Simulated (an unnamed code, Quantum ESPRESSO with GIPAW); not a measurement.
# LiHF2: from the crystal structure to its NMR spectrum

Aim: the magnetic shielding tensor of every site in LiHF2 and the field gradients at its nuclei.

Calculated with Quantum ESPRESSO with GIPAW 8.0dev (patched build); DFT, PBE, plane-wave PAW (pslibrary 1.0.0 recipes), scalar-relativistic, GIPAW; a patched development version of the program.

### 1. The starting structure

The structure is trigonal, space group R-3m (No. 166). Conventional cell: a = 2.934 Å, b = 2.934 Å, c = 13.100 Å, α = 90.00°, β = 90.00°, γ = 120.00°. Nearest to F lie 1 H at 1.14 Å and 3 Li at 1.99 Å. Nearest to Li lie 6 F at 1.99 Å. Nearest to H lie 2 F at 1.14 Å. Farther neighbours and most contacts between anions are not listed.

The cell is a computed entry of the Materials Project; it need not be the form that is stable at ambient conditions.

A relaxation of the atoms beforehand (Quantum ESPRESSO with GIPAW) moved none by more than 0.003 Å.

### 2. Self-consistent run

GIPAW is a response on top of the ground state, so the wavefunctions come first. Their errors pass straight into the induced current, hence the tight threshold. No empty states are asked for: the response is solved without them. The mesh has a spacing of 0.42 Å⁻¹ at most. The PAW files were made with ld1.x from the pslibrary 1.0.0 recipes, with GIPAW reconstruction switched on.

Input file scf.in:

```
&control
  calculation = 'scf'
  prefix = 'x'
  outdir = './tmp/'
  pseudo_dir = './'
/
&system
  ibrav = 0
  nat = 4
  ntyp = 3
  ecutwfc = 55
  ecutrho = 330
  nbnd = 9
/
&electrons
  conv_thr = 1.0d-10
  mixing_beta = 0.7
  electron_maxstep = 100
/
ATOMIC_SPECIES
  F 18.998 F.pbe-n-kjpaw_psl.1.0.0-gipaw.UPF
  Li 6.940 Li.pbe-sl-kjpaw_psl.1.0.0-gipaw.UPF
  H 1.008 H.pbe-kjpaw_psl.1.0.0-gipaw.UPF
CELL_PARAMETERS angstrom
  1.46698359 0.84696337 4.36668872
  -1.46698359 0.84696337 4.36668872
  0.00000000 -1.69392674 4.36668872
ATOMIC_POSITIONS crystal
  F 0.58690195 0.58690195 0.58690195
  F 0.41309805 0.41309805 0.41309805
  Li -0.00000000 0.00000000 0.00000000
  H 0.50000000 0.50000000 0.50000000
K_POINTS automatic
  6 6 6 0 0 0
```

Launch:

```bash
$ mpirun -np 2 pw.x -nk 2 -in scf.in > scf.out
```

The program printed:

```text
using ibrav=0 with symmetry is DISCOURAGED, use correct ibrav instead

     bravais-lattice index     =            0
     lattice parameter (alat)  =       8.8510  a.u.
     unit-cell volume          =     219.6797 (a.u.)^3
     number of atoms/cell      =            4
     number of atomic types    =            3
     number of electrons       =        18.00
     number of Kohn-Sham states=            9
     kinetic-energy cutoff     =      55.0000  Ry
     charge density cutoff     =     330.0000  Ry
     scf convergence threshold =      1.0E-10
     mixing beta               =       0.7000
     number of iterations used =            8  plain     mixing
     Exchange-correlation= SLA-PW-PBX-PBC
                           (   1   4   3   4   0   0   0)
[...]
F                 7.00    18.99800     F ( 1.00)
     Li                3.00     6.94000     Li( 1.00)
     H                 1.00     1.00800     H ( 1.00)

     12 Sym. Ops., with inversion, found
[...]
number of k points=    32
[...]
Dense  grid:    22163 G-vectors     FFT dimensions: (  54,  54,  54)

     Smooth grid:    12057 G-vectors     FFT dimensions: (  45,  45,  45)

     Check: negative core charge=   -0.000003

     Initial potential from superposition of free atoms

     starting charge      17.9954, renormalised to      18.0000
     Starting wfcs are   14 randomized atomic wfcs

     Self-consistent Calculation

     iteration #  1     ecut=    55.00 Ry     beta= 0.70
     Davidson diagonalization with overlap
     ethr =  1.00E-02,  avg # of iterations =  2.0

     total energy              =    -135.17754518 Ry
     estimated scf accuracy    <       0.29110795 Ry

     iteration #  2     ecut=    55.00 Ry     beta= 0.70
     Davidson diagonalization with overlap
     ethr =  1.62E-03,  avg # of iterations =  3.0

     total energy              =    -135.27033663 Ry
     estimated scf accuracy    <       0.17562040 Ry

     iteration #  3     ecut=    55.00 Ry     beta= 0.70
     Davidson diagonalization with overlap
     ethr =  9.76E-04,  avg # of iterations =  2.0

     total energy              =    -135.30415895 Ry
     estimated scf accuracy    <       0.00155397 Ry

[...]
total energy              =    -135.30583401 Ry
[...]
iteration # 10     ecut=    55.00 Ry     beta= 0.70
     Davidson diagonalization with overlap
     ethr =  9.18E-12,  avg # of iterations =  2.8

     total energy              =    -135.30583401 Ry
     estimated scf accuracy    <          4.1E-10 Ry

     iteration # 11     ecut=    55.00 Ry     beta= 0.70
     Davidson diagonalization with overlap
     ethr =  2.29E-12,  avg # of iterations =  4.2

     End of self-consistent calculation
     [one-electron energies left out]

!    total energy              =    -135.30583401 Ry
     total all-electron energy =      -416.131279 Ry
     estimated scf accuracy    <          4.0E-12 Ry

     The total energy is the sum of the following terms:
     one-electron contribution =     -57.77103795 Ry
     hartree contribution      =      37.11501949 Ry
     xc contribution           =     -23.71598084 Ry
     ewald contribution        =     -68.66931695 Ry
     one-center paw contrib.   =     -22.26451775 Ry

     convergence has been achieved in  11 iterations
[...]
JOB DONE.
```

It converged in 11 cycles to an estimated accuracy of 4e-12 Ry, on 32 irreducible k-points.

### 3. Shieldings

A uniform field breaks periodicity, so gipaw.x applies it as a wave of small q and takes the limit. It solves for the first-order states, builds the induced current and gets the field at each nucleus by Biot–Savart; the PAW spheres add what the smooth waves miss near the nuclei. pawproj makes the reconstruction use the PAW data sets' own projectors.

Input file nmr.in:

```
&inputgipaw
  job = 'nmr'
  prefix = 'x'
  tmp_dir = './tmp/'
  restart_mode = 'from_scratch'
  verbosity = 'low'
  q_gipaw = 0.01
  spline_ps = .true.
  conv_threshold = 1.0d-14
  use_nmr_macroscopic_shape = .true.
  pawproj(1) = .true.
  pawproj(2) = .true.
  pawproj(3) = .true.
/
```

Launch:

```bash
$ mpirun -np 2 gipaw.x -nk 2 -in nmr.in > nmr.out
```

The program printed:

```text
[banner, memory and clock lines left out]
[a note of our patched build left out]

     Parallelizing q-star over 1 images

     IMPORTANT: XC functional enforced from input :
     Exchange-correlation= PBE
                           (   1   4   3   4   0   0   0)
     Any further DFT definition will be discarded
     Please, verify this is what you really want

     Check: negative core charge=   -0.000003
[...]
projs nearly linearly dependent: l=0  n1,n2= 1, 2  s=  0.99968852
[...]
WARNING: some symmetry operations do not permute x, y and z, so the susceptibility and the shape term are
     wrong: all shieldings move alike (in wurtzite BN nosym gave 13 and 6 ppm more at 3 and 6 points an axis).
     Run pw.x with nosym, and raise the mesh until the susceptibility stays

     alpha_pv=     80.9345 eV

     spline_ps is .false., expect some extrapolation errors

     q-space interpolation up to    66.00 Rydberg

     GIPAW job: nmr
     NMR macroscopic correction: yes
             0.6667          0.0000          0.0000
             0.0000          0.6667          0.0000
             0.0000          0.0000          0.6667
[...]
Computing the magnetic susceptibility     isolve=0    ethr=  0.1000E-13
     Starting from scratch
     k-point #    1 of    16      pool #  1
[...]
cdiaghg: 4 of 32 basis vectors are nearly dependent and left out; further cases are not reported
[...]
End of magnetic susceptibility calculation

     f-sum rule (1st term):
           -14.1152         -0.0000         -0.0000
             0.0000        -14.1152         -0.0000
            -0.0000          0.0000        -14.1605

     f-sum rule (2nd term):
            -0.7495          0.0000         -0.0000
             0.0000         -0.7495         -0.0000
             0.0000         -0.0000         -0.7038

     f-sum rule (should be   -14.8584):
           -14.8647         -0.0000         -0.0000
             0.0000        -14.8647         -0.0000
            -0.0000          0.0000        -14.8643

[... susceptibilities left out ...]
     Contributions to the NMR chemical shifts: -------------------------------

     Macroscopic shape contribution in ppm:                    6.65
             6.9074          0.0000         -0.0000
             0.0000          6.9074          0.0000
            -0.0000          0.0000          6.1239

     Core contribution in ppm:

     Atom  1  F   pos: (  0.000000  0.000000  1.641523)  core sigma:         306.42
     Atom  2  F   pos: ( -0.000000 -0.000000  1.155406)  core sigma:         306.42
     Atom  3  Li  pos: (  0.000000  0.000000  0.000000)  core sigma:           0.00
     Atom  4  H   pos: (  0.000000  0.000000  1.398464)  core sigma:           0.00

     Bare contribution in ppm:

     Atom  1  F   pos: (  0.000000  0.000000  1.641523)  bare sigma:          98.50
[...]
Atom  2  F   pos: ( -0.000000 -0.000000  1.155406)  bare sigma:          98.50
[...]
Atom  3  Li  pos: (  0.000000  0.000000  0.000000)  bare sigma:          12.38
[...]
Atom  4  H   pos: (  0.000000  0.000000  1.398464)  bare sigma:           5.32
[...]
Diamagnetic contribution in ppm:

     Atom  1  F   pos: (  0.000000  0.000000  1.641523)  dia sigma:          43.37
[...]
Atom  2  F   pos: ( -0.000000 -0.000000  1.155406)  dia sigma:          43.37
[...]
Atom  3  Li  pos: (  0.000000  0.000000  0.000000)  dia sigma:          70.83
[...]
Atom  4  H   pos: (  0.000000  0.000000  1.398464)  dia sigma:           0.73
[...]
Paramagnetic contribution in ppm:

     Atom  1  F   pos: (  0.000000  0.000000  1.641523)  para sigma:         183.10
[...]
Atom  2  F   pos: ( -0.000000 -0.000000  1.155406)  para sigma:         183.10
[...]
Atom  3  Li  pos: (  0.000000  0.000000  0.000000)  para sigma:          -1.33
[...]
Atom  4  H   pos: (  0.000000  0.000000  1.398464)  para sigma:           0.00
[...]
Paramagnetic US occ-occ contribution in ppm:

     Atom  1  F   pos: (  0.000000  0.000000  1.641523)  para_oo sigma:          -1.08
[...]
Atom  2  F   pos: ( -0.000000 -0.000000  1.155406)  para_oo sigma:          -1.08
[...]
Atom  3  Li  pos: (  0.000000  0.000000  0.000000)  para_oo sigma:          -0.01
[...]
Atom  4  H   pos: (  0.000000  0.000000  1.398464)  para_oo sigma:           0.00
[...]
Paramagnetic US L_R Q_R contribution in ppm:

     Atom  1  F   pos: (  0.000000  0.000000  1.641523)  para_lq sigma:        -296.28
[...]
Atom  2  F   pos: ( -0.000000 -0.000000  1.155406)  para_lq sigma:        -296.28
[...]
Atom  3  Li  pos: (  0.000000  0.000000  0.000000)  para_lq sigma:          -0.22
[...]
Atom  4  H   pos: (  0.000000  0.000000  1.398464)  para_lq sigma:           0.00
[...]
Total NMR chemical shifts in ppm: ---------------------------------------
     (adopting the Simpson convention for anisotropy and asymmetry)-----------

     Atom  1  F   pos: (  0.000000  0.000000  1.641523)  Total sigma:         340.66
           305.2074          0.0000          0.0000
            -0.0000        305.2074         -0.0000
            -0.0000         -0.0000        411.5740

     F       1    anisotropy:    106.37    eta:    0.0000
[...]
Atom  2  F   pos: ( -0.000000 -0.000000  1.155406)  Total sigma:         340.66
[... its tensor is left out ...]
     Atom  3  Li  pos: (  0.000000  0.000000  0.000000)  Total sigma:          88.31
            89.4094         -0.0000         -0.0000
            -0.0000         89.4094          0.0000
             0.0000          0.0000         86.1052

     Li      3    anisotropy:     -3.30    eta:    0.0000
[...]
Atom  4  H   pos: (  0.000000  0.000000  1.398464)  Total sigma:          12.69
            -2.5360          0.0000         -0.0000
             0.0000         -2.5360         -0.0000
            -0.0000         -0.0000         43.1541

     H       4    anisotropy:     45.69    eta:    0.0000
[...]
```

The f-sum rule is met to 0.0063 of 14.9 (0.04 %). Converged shieldings require that this miss be small, but a small miss does not prove them. gipaw.x warns that with these symmetry operations the susceptibility and the shape term are unreliable; the other terms are not touched.

From the symmetric part of each tensor, with principal values σ11 ≤ σ22 ≤ σ33: σ_iso is their mean, the span is σ33 − σ11 and the skew 3(σ_iso − σ22)/span. (gipaw.x prints an anisotropy in another convention.)

```csv
site,atom no.,atoms in cell,σ_iso (ppm),span (ppm),skew
F,1,2,334.0,107.2,1.00
Li,3,1,81.66,2.52,-1.00
H,4,1,6.05,46.47,1.00
```

The printed totals hold a macroscopic shape term of 6.6 ppm, which is taken off the shieldings here and below (some reference lines add a sphere's term back, as they say). It is the term of a spherical sample, from the valence susceptibility, a rough estimate, since the susceptibility converges slowly and lacks part of the PAW terms, above all in hexagonal and trigonal cells. Differences within the crystal don't depend on it, but shieldings of different compounds can't be compared to better than a few ppm without it.

An axis of order three or more runs through F, Li and H, so two principal values coincide and the skew is ±1. In this run the largest span is that of F (site symmetry 3m), with principal values 298.3, 298.3 and 405.5 ppm. On F the most shielded direction lies along its short bond to H: a field along the bond can't mix the bonding orbital with those across it, so the paramagnetic term is smallest there.

### 4. Electric field gradients

2H has a quadrupole moment, which couples to the field gradient and broadens the lines. The gradient is a property of the ground-state density and needs no response; it is taken from a second code that counts the whole PAW charge. C_Q = eQV_zz/h, with Q = 0.00285783 barn for 2H.

This step: DFT, PBE, plane-wave PAW, default files (PAW set soft_2), scalar-relativistic, field gradients (unnamed code), on the same atoms.

Input file input.yaml:

```yaml
crystal:
  lattice:
    - [1.4669835874, 0.8469633691, 4.3666887241]
    - [-1.4669835874, 0.8469633691, 4.3666887241]
    - [0.0, -1.6939267382, 4.3666887241]
  atoms:
    - { symbol: F, position: [0.5869019539, 0.5869019539, 0.5869019539] }
    - { symbol: F, position: [0.4130980461, 0.4130980461, 0.4130980461] }
    - { symbol: Li, position: [0.0, 0.0, 0.0] }
    - { symbol: H, position: [0.5, 0.5, 0.5] }
kpoints:
  mp_grid: { grid: [7, 7, 7] }
scf:
  occupations: { method: fixed }
hamiltonian:
  xc: pbe
output:
  forces: false
  stress: false
  efg: { quadrupole_moments_barn: { Li: -0.0401, H: 0.00285783 } }
```

Launch:

```bash
$ dft run input.yaml --threads 2 --pin off --max-ram 4096MiB --backend cpu --events-out ev --progress --plain --runs-dir out
```

The program printed:

```text
[... set-up, SCF cycles and energies left out ...]
--- PAW observables at the nuclei: V_zz in 10²¹ V/m², potentials from the cell's mean, atoms counted from 1 ---
  atom   1  F  V_zz =   +10.356047   η = 0.0000   by run symmetry: allowed
  atom   2  F  V_zz =   +10.356047   η = 0.0000   by run symmetry: allowed
  atom   3  Li V_zz =    -0.000954   η = 0.0000   by run symmetry: allowed   C_q = +0.0009 MHz
  atom   4  H  V_zz =    +0.971119   η = 0.0000   by run symmetry: allowed   C_q = +0.0671 MHz
[the lines on potentials at the nuclei are left out]
```

The job ended after 0.73 s (2 threads; peak memory 0.27 GiB).

The same from gipaw.x, job efg, which warns that it leaves out the neighbours' augmentation charge. V_zz in 10²¹ V/m²:

```csv
site,unnamed code,gipaw.x,"η_Q, first","η_Q, second"
F,10.356,10.535,0.00,0.00
H,0.971,4.931,0.00,0.00
```

Among gradients over 0.05 the ratio is farthest from one on H, by 408 %; the first column is used below.

### 5. From shieldings to shifts

A shielding is counted from the bare nucleus and a shift from a reference compound, with the opposite sign. Here the reference is a mean over several measured solids, with the slope held at one.

Reference lines, from the same functional and files: 7Li: δ = (88.06 − σ), zero at aqueous Li+, fitted to 5 measured values, from Li2O, Li2S, LiBr, LiCl and LiF, with a scatter of 1.1 ppm r.m.s., with σ taken with the shape term of a sphere (6.6 ppm here). Kinds of site that fitted badly were split off after the misses were seen, so the scatter is that of the points kept.

Covalently bonded atoms count as neighbours within 1.18 times the sum of their radii. Otherwise a cation's neighbours lie within 1.2 times its shortest bond (1.3 for large cations, each anion's radius taken off where they differ), and an anion's are the cations that count it.

```csv
site,atom no.,atoms in cell,surroundings,bonds (Å),δ_iso (ppm),C_Q (MHz),η_Q
F,1,2,bound to H and 3 Li,1.14 to 1.99,-,-,-
Li,3,1,LiF6,1.990,-0.25,0.001,0.00
H,4,1,centred between two F,1.138,-,0.067,0.00
```

Simulated spectrum, 7Li fast MAS, 9.4 T (155.6 MHz), lines broadened by 0.5 ppm; rigid lattice, with dipolar and J couplings and satellite transitions left out: a single narrow line at -0.24 ppm.

Simulated spectrum: 19F MAS at 40 kHz, 20 T (801.6 MHz), lines broadened by 2 ppm; the axis counts ppm from the isotropic position of F, as −Δσ; rigid lattice, with dipolar and J couplings left out. Lines over 1.5 % of the strongest (ppm: area): 49.9: 0.18, 0.0: 1.00, -49.9: 0.12, -99.8: 0.04. Spinning sidebands lie 49.9 ppm apart.

Simulated spectrum: 1H MAS at 30 kHz, 11.7 T (498.2 MHz), lines broadened by 0.5 ppm; the axis counts ppm from the isotropic position of H, as −Δσ; rigid lattice, with dipolar and J couplings left out. Its lines over 1.5 % of the strongest:

```csv
offset (ppm),area
60.22,0.02
0.00,1.00
-60.22,0.02
```

Spinning sidebands lie 60.2 ppm apart.

### 6. What the settings change

Each row names what was changed: the structure as given shows what the relaxation did; another q tests the long-wave limit; GIPAW's default projectors test the reconstruction; the other centring of the mesh tests the sampling; another mesh tests the sampling of the zone.

Changes of σ_iso (ppm) against the run above (PBE, cutoffs 55 and 330 Ry, mesh 6×6×6).

```csv
run,f-sum miss,F,Li,H
structure as given,0.0063,+0.4,+0.02,+0.00
q_gipaw 0.03,0.0063,-0.1,+0.01,-0.00
GIPAW's own projectors,0.0063,-0.5,+0.01,-0.00
mesh shifted,0.0063,+0.0,-0.00,-0.00
mesh 8×8×8,0.0062,+0.0,-0.00,+0.00
```

The largest move is -0.5 ppm, on F, from GIPAW's own projectors.

### 7. What came out

| Quantity | Value |
| --- | --- |
| 7Li shift | -0.25 ppm |
| 19F shielding without shape term | 334.0 ppm |
| 1H shielding without shape term | 6.05 ppm |
| 2H size of C_Q | 0.067 MHz |

In words: 7Li has one site (LiF6), with isotropic shift -0.25 ppm. Going to mesh 8×8×8 changes no isotropic shielding by more than 0.03 ppm, so the main run is converged in that respect. A higher cutoff was not carried through on these files. Hydrogen's values are less sure: spans of ¹H carry errors of some ppm on PAW files, the bulk susceptibility matters on its narrow scale, and it is treated as a fixed classical nucleus at 0 K. This build of gipaw.x prints that it is not audited and that its numbers are no references by themselves. It also reports spline_ps as false although the input sets it; why was not traced. The sphere term behind these shifts is unreliable in hexagonal and trigonal cells, by up to a few ppm.

[Banner, clock, file and message-heading lines were taken out of the pw.x and gipaw.x logs.]

[Logs are printed without paths, hosts, clocks, repeated set-up lines and the standing remarks that a program may print on its own settings, such as how far it seeks lower states.]

[Hosts, paths, dates, database ids (printed as entryN), source tags and the programs' standing remarks are cut or masked in the printed files.]

[Where no reference line passes its bar on scatter, no shift is given, so a measured shift of this compound may stand uncompared.]
